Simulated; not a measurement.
# H_i (8-fold void) in Al2O3 (R-3c), charge −1, part 2 of 3

Aim: the structure, spin and electronic states of H_i (8-fold void) in Al2O3 (R-3c) with charge −1. The model is a cell of 80 host atoms with 1 H put in.

Plane-wave PAW DFT, PBEsol; relaxation and single points of a defect supercell at fixed charge in a uniform background.

So far: Starting point; Relaxation, PBEsol.

## 3. Levels and charges at this geometry

Level of this step: plane-wave PAW DFT, PBEsol; single point of a charged defect supercell on the structure relaxed with PBEsol.

This run also reports how far each state near the gap is spread.

File qm1.point/input.yaml:

```yaml
crystal:
  checkpoint: "../qm1.relax.run"
  host: checkpoint
total_charge: -1
basis:
  ecutwfc: 420
  xc_grid: 2
hamiltonian:
  xc: pbesol
kpoints:
  mp_grid: { grid: [1, 1, 1], shift: [0.25, 0.25, 0.25] }
scf:
  occupations: { method: fixed }
  max_iter: 60
output:
  forces: true
  eigenvalues: true
  charged_corrections:
    epsilon: [3.3, 3.3, 3.26]
    static_epsilon: [9.72, 9.72, 11.81]
    defect_position: [0.494839, 0.495925, 0.009237]
  eigenstates: { localisation: true }
  populations: true
  band_densities: [{ bands: [v1, v1] }, { bands: [c1, c1] }]
  write_density: true
  write_potential: true
  volumetric_format: npy
checkpoint:
  read: "../qm1.relax.run"
  write: "../qm1.point.run"
  compress: false
  write_wavefunctions: false
  write_every: 100000
```

Command:

```bash
$ dft run input.yaml --threads 2 --pin off --max-ram 3768MiB --backend cpu --events-out ev --progress --plain --runs-dir out
```

Numbers of over 12 decimals in the logs are rounded to 6 here.

Output:

```text
[...]
Warning: at least one further symmetry operation maps every atom of the structure, as the run holds it, onto an atom to within 2.26e-5 (fractional), and is not used: no operation is sought that the atoms, as the run holds them, miss by more than 2.00e-5, [...]
Warning: 4 further operations each map every atom onto an atom to within the bar at which the run's group was sought, crystal.symmetry.tolerance = 1.0e-5 (fractional) or twice it, and were not used: together with those that the run uses (1 unitary) they do [...]
crystal.checkpoint: the structure is that of <dir>, a `relax` run, at its step 6: its result, under pbesol at a charge of -1 e; 81 atoms read, 0 with a starting moment; crystal.structure_sha256 for this input is
[...]
Crystal: 81 atoms, lattice volume = 684.980 Å³
Basis set: ecut = 420 eV, 13367 PW (Γ), exchange–correlation on 144×144×144 points (8 copies of the dense FFT grid, shifted against one another)
Bands: 274, of which v1, the nominal top of the filled ones, is band 193 counted from 1 (192 counted from 0)
Symmetry: 1 space group operations
[...]
k-points: 1
[...]
SCF iter   1: F=—  HF=-43831.571428 eV  |F-HF|=—  |Δ(HF+E_count)|=         —  Δρ=2.13e-6  dr2=2.44e-8  ethr=2.00e-11  ⟨swp⟩=3.0  Hψ=648  notcnv=0
[...]
SCF iter   2: F=-43831.571428 eV  HF=-43831.571428 eV  |F-HF|=7.13e-10  |Δ(HF+E_count)|=   4.19e-9  Δρ=7.58e-7  dr2=4.01e-9  ethr=6.33e-12  ⟨swp⟩=7.0  Hψ=1270  notcnv=0
SCF 1 converged in 2 iterations: F = -43831.571428 eV  dr2 = 4.01e-9
[...]
SCF converged after 2 iterations
Free energy (F): -43831.571428 eV
[...]
Internal energy: -43831.571428 eV  (E = F + TS)
E sigma→0 (E₀):  -43831.571428 eV
Fermi energy:    10.370025 eV
[...]
--- Forces (eV/Å), atoms counted from 1 ---
  atom   1  Al    -0.00029107    -0.00090032    -0.00042003
  atom   2  Al     0.00052977     0.00029184    -0.00017803
  [... 7 atoms left out ...]
  atom  10  O      0.00116104     0.00018376    -0.00052268
  [... 1 atom left out ...]
  atom  12  Al     0.00026488    -0.00034800    -0.00162042
  [... 15 atoms left out ...]
  atom  28  O      0.00094965    -0.00093629     0.00000617
  [... 7 atoms left out ...]
  atom  36  O      0.00009217    -0.00125559    -0.00039717
  [... 10 atoms left out ...]
  atom  47  O     -0.00082024     0.00127226     0.00019407
  [... 11 atoms left out ...]
  atom  59  O     -0.00096235    -0.00043997    -0.00053915
  [... 3 atoms left out ...]
  atom  63  Al    -0.00072202     0.00010495     0.00200594
  [... 11 atoms left out ...]
  atom  75  O     -0.00002797    -0.00115930     0.00103529
  [... 5 atoms left out ...]
  atom  81  H      0.00014007     0.00009189    -0.00012886
  max |Σ_I F_I| component: 5.62e-6 eV/Å
[...]
F Makov-Payne    = n/a  (the rows are of the electrons' constant alone; dft place-levels tells what screens the charge)
[...]
--- Band table (eV) ---
[...]
--- Löwdin populations: 81 sites ---
  site symbol       q [e]
     0     Al      1.7385
     1     Al      1.7437
  [... 7 atoms left out ...]
     9      O      6.7866
  [... 1 atom left out ...]
    11     Al      1.7999
  [... 15 atoms left out ...]
    27      O      6.7866
  [... 7 atoms left out ...]
    35      O      6.7866
  [... 10 atoms left out ...]
    46      O      6.7866
  [... 11 atoms left out ...]
    58      O      6.7866
  [... 3 atoms left out ...]
    62     Al      1.7999
  [... 11 atoms left out ...]
    74      O      6.7866
  [... 5 atoms left out ...]
    80      H      1.3125
  spilling = 0.008188 (of n_electrons = 386.000000)
--- Band densities, each state counted as filled ---
  window                                       electrons  max residual (eV)  cut levels
  bands: [v1, v1]                               2.000000             3.3e-9           0
  bands: [c1, c1]                               2.000000             6.6e-5           0
```

Run time: 17 s. Hardware: 2 threads of Arm Neoverse V2, shared host; peak memory 1.2 GiB; 33 s of CPU time.

From eigenstates.tsv, first k-point; energies on the run's zero. The participation number counts the atoms that a state is spread over, of 81; bands count from 0.

| spin | band | energy (eV) | occupation | participation | largest share on | share |
| --- | --- | --- | --- | --- | --- | --- |
| both | 187 | 7.375 | 2.00 | 43.6 | O35 | 0.05 |
| both | 188 | 7.375 | 2.00 | 43.7 | O79 | 0.05 |
| both | 189 | 7.378 | 2.00 | 31.2 | O79 | 0.06 |
| both | 190 | 7.549 | 2.00 | 47.6 | O8 | 0.04 |
| both | 191 | 7.549 | 2.00 | 47.6 | O50 | 0.04 |
| both | 192 | 10.370 | 2.00 | 4.0 | H81 | 0.47 |
| both | 193 | 14.012 | 0.00 | 79.4 | O16 | 0.01 |
| both | 194 | 15.399 | 0.00 | 75.1 | Al12 | 0.03 |
| both | 195 | 16.179 | 0.00 | 37.3 | Al12 | 0.08 |
| both | 196 | 16.473 | 0.00 | 49.5 | O59 | 0.05 |
| both | 197 | 16.474 | 0.00 | 49.5 | O47 | 0.05 |

Under PBEsol at one point at (¼, ¼, ¼), the highest filled state is spread over 4 of 81 atoms, and the lowest empty one, 3.64 eV above it, is spread over 79 of 81 atoms.

Löwdin populations of the atoms near the centre, and their excess over far atoms of the same element, which can also hold differences between inequivalent host sites (the log counts sites from 0):

| atom | distance from the centre (Å) | electrons | excess |
| --- | --- | --- | --- |
| H81 | 0.07 | 1.313 | - |
| Al63 | 1.67 | 1.800 | 0.057 |
| Al12 | 1.68 | 1.800 | 0.057 |
| O47 | 2.08 | 6.787 | 0.003 |
| O10 | 2.09 | 6.787 | 0.003 |
| O59 | 2.13 | 6.787 | 0.003 |
| O28 | 2.14 | 6.787 | 0.003 |
| O75 | 2.18 | 6.787 | 0.003 |

Smooth density of the highest filled band in the ab plane at fractional z = 0.009, through the centre, with atoms of O and Al and H within 0.45 Å of it.

Ten steps, logarithmic in the rise over the least value, from '_' (0.0 Å⁻³) to '@' (1.2 Å⁻³), each cell a mean:
```
__________________________________________________________
__________________________________________________________
________________......____________________________________
______________..::::::..__________________________________
________________..====::__________________________________
__________________..==::__________________________________
__________________..++**==..______________________________
____________________::====::______________________________
______________________........____________________________
____________________..--==++==--..________________________
____________________..==**####**==..______________________
______________________--**%%@@%%**==______________________
______________________::++##@@@@##++::____________________
________________________::==******==::____________________
__________________________..--------..____________________
________________________________....______________________
______________________________..--++==..__________________
________________________________::====::__________________
____________________________________::::__________________
__________________________________..::--::________________
____________________________________..::....______________
________________________________________..________________
__________________________________________________________
__________________________________________________________
```
Columns run along a (10.3 Å), rows up along b (10.3 Å). Atoms in or near the plane, at fractional coordinates: O at (0.37, 0.22), O at (0.12, 0.28), O at (0.36, 0.74), O at (0.12, 0.78), O at (0.87, 0.22), O at (0.64, 0.26), Al at (0.56, 0.56), O at (0.87, 0.72), O at (0.62, 0.78), H at (0.50, 0.50).

Smooth density of the lowest empty band in the ab plane at fractional z = 0.009, through the centre, with atoms of O and Al and H within 0.45 Å of it.

Values in units of 1e-2 Å⁻³, 13 rows by 16 columns, each cell a mean:
```
0.4 0.3 0.2 0.1 0.1 0.1 0.4 0.7 0.6 0.5 0.3 0.2 0.3 0.2 0.3 0.5
0.2 0.1 0.1 0.1 0.0 0.1 0.2 0.4 0.2 0.2 0.3 0.3 0.2 0.3 0.4 0.4
0.1 1.1 0.5 0.1 0.1 1.1 0.4 0.2 0.1 1.1 0.5 0.2 0.1 0.4 0.3 0.3
0.2 0.4 0.5 0.1 0.2 0.4 0.6 0.1 0.3 0.5 0.7 0.1 0.2 1.1 2.3 0.2
0.3 0.3 0.2 0.2 0.2 0.1 0.0 0.1 0.3 0.5 0.3 0.1 0.3 0.2 0.3 0.1
0.7 0.4 0.2 0.3 0.2 0.1 0.2 0.7 0.4 0.2 0.4 0.3 0.1 0.2 0.3 0.4
0.6 0.5 0.2 0.2 0.2 0.2 0.2 1.6 2.1 0.3 0.2 0.3 0.1 0.1 0.4 0.6
0.4 0.3 0.3 0.2 0.3 0.4 0.3 0.2 0.5 0.2 0.1 0.2 0.3 0.2 0.3 0.6
0.1 0.5 0.2 0.3 0.1 0.2 0.4 0.4 0.1 0.0 0.1 0.2 0.1 0.1 0.2 0.4
0.2 1.1 1.1 0.1 0.1 1.1 1.4 0.2 0.2 0.3 0.5 0.2 0.1 0.9 1.3 0.2
0.3 0.3 0.2 0.1 0.2 0.3 1.3 0.2 0.2 0.1 0.4 0.1 0.1 0.3 1.4 0.3
0.4 0.4 0.4 0.3 0.2 0.2 0.2 0.2 0.5 0.3 0.1 0.0 0.1 0.1 0.1 0.2
0.5 0.5 0.2 0.3 0.1 0.1 0.4 0.6 0.7 0.6 0.2 0.2 0.1 0.1 0.3 0.4
```
Columns run along a (10.3 Å), rows up along b (10.3 Å). Atoms in or near the plane, at fractional coordinates: O at (0.37, 0.22), O at (0.12, 0.28), O at (0.36, 0.74), O at (0.12, 0.78), O at (0.87, 0.22), O at (0.64, 0.26), Al at (0.56, 0.56), O at (0.87, 0.72), O at (0.62, 0.78), H at (0.50, 0.50).

Electrostatic potential energy in the ab plane at fractional z = 0.009, through the centre, with atoms of O and Al and H within 0.45 Å of it. With pseudopotentials it is smooth inside the atoms' cores, unlike the true potential.

Ten even steps from '_' (-29 eV) to '@' (13 eV), each cell a mean:
```
@@@@@@@@%%%%%%%%%%##****%%@@@@@@@@@@@@%%%%%%%%##****##%%@@
@@@@@@@@@@@@@@@@%%**++++**##@@@@@@@@@@@@@@@@@@##++++++##%%
@@@@@@@@@@@@@@@@@@%%++++++**%%@@@@@@@@@@@@@@@@%%**++++++##
%%%%##%%@@@@@@@@@@%%##**++**##%%##%%@@@@@@@@@@@@%%##++++**
%%++..::**@@@@@@##::::++####%%##::..==%%@@@@@@%%++**######
%%##..__..##%%%%##..____++%%%%%%==____==%%%%%%**____--##%%
%%%%**::..++%%%%%%**..__..##%%%%%%==..--%%%%%%%%::____--%%
##****####%%@@@@@@@@%%++++####****##%%%%@@@@@@@@%%==..--##
**++++++##%%@@@@@@@@@@@@@@%%**++++++##%%@@@@@@@@@@@@%%%%%%
##++++++++##@@@@@@@@@@@@@@@@##++++++++##@@@@@@@@@@@@@@@@@@
@@##++++++**%%@@@@@@@@@@@@%%####++++++++%%@@@@@@@@@@@@@@@@
@@@@%%##**##%%%%%%%%##%%@@++..++##**++**%%%%@@%%%%%%@@@@@@
@@@@@@@@%%%%@@@@%%##++++**##====%%@@%%%%%%@@%%##****##%%@@
@@@@@@@@@@@@@@@@@@##++++++**%%@@@@@@@@@@@@@@@@%%**++++**%%
@@@@@@@@@@@@@@@@@@%%**++++++##@@@@@@@@@@@@@@@@%%##++++++##
%%####%%@@@@@@@@@@@@%%##++++**%%@@@@@@@@@@@@@@@@%%##++++**
%%++....**@@@@@@%%**++##%%##%%%%++--++%%@@@@@@%%++**######
%%##..__..**%%%%%%--__..++%%%%%%++____==%%%%%%**____::##%%
%%%%##--..++%%%%%%**..____**%%%%%%==__..**%%%%%%--____--%%
##****####%%@@@@@@@@##--::++##********++%%@@@@@@%%==::--##
**++++++**%%@@@@@@@@@@@@%%%%##++++++**%%@@@@@@@@@@@@%%%%%%
##++++++++##@@@@@@@@@@@@@@@@%%**++++++**%%@@@@@@@@@@@@@@@@
@@##**++++**%%@@@@@@@@@@@@@@@@%%**++++++##%%@@@@@@@@@@@@@@
@@@@%%##**##%%%%%%%%%%@@@@@@@@@@%%##****##%%%%%%%%%%@@@@@@
```
Columns run along a (10.3 Å; values clipped at the 3rd and 97th percentile), rows up along b (10.3 Å). Atoms in or near the plane, at fractional coordinates: O at (0.37, 0.22), O at (0.12, 0.28), O at (0.36, 0.74), O at (0.12, 0.78), O at (0.87, 0.22), O at (0.64, 0.26), Al at (0.56, 0.56), O at (0.87, 0.72), O at (0.62, 0.78), H at (0.50, 0.50).

(Part 2 of 3 ends here.)

[Logs are printed without paths, hosts, clocks, repeated set-up lines and the standing remarks that a program may print on its own settings, such as how far it seeks lower states.]

[Hosts, paths, dates, database ids (printed as entryN), source tags and the programs' standing remarks are cut or masked in the printed files.]

[A defect's name tells the site on which it was built; relaxed atoms can leave that site.]

[For some hosts the program warned that the k-mesh of the response run may be too coarse for force constants and the static dielectric constant; such warnings are not shown here.]
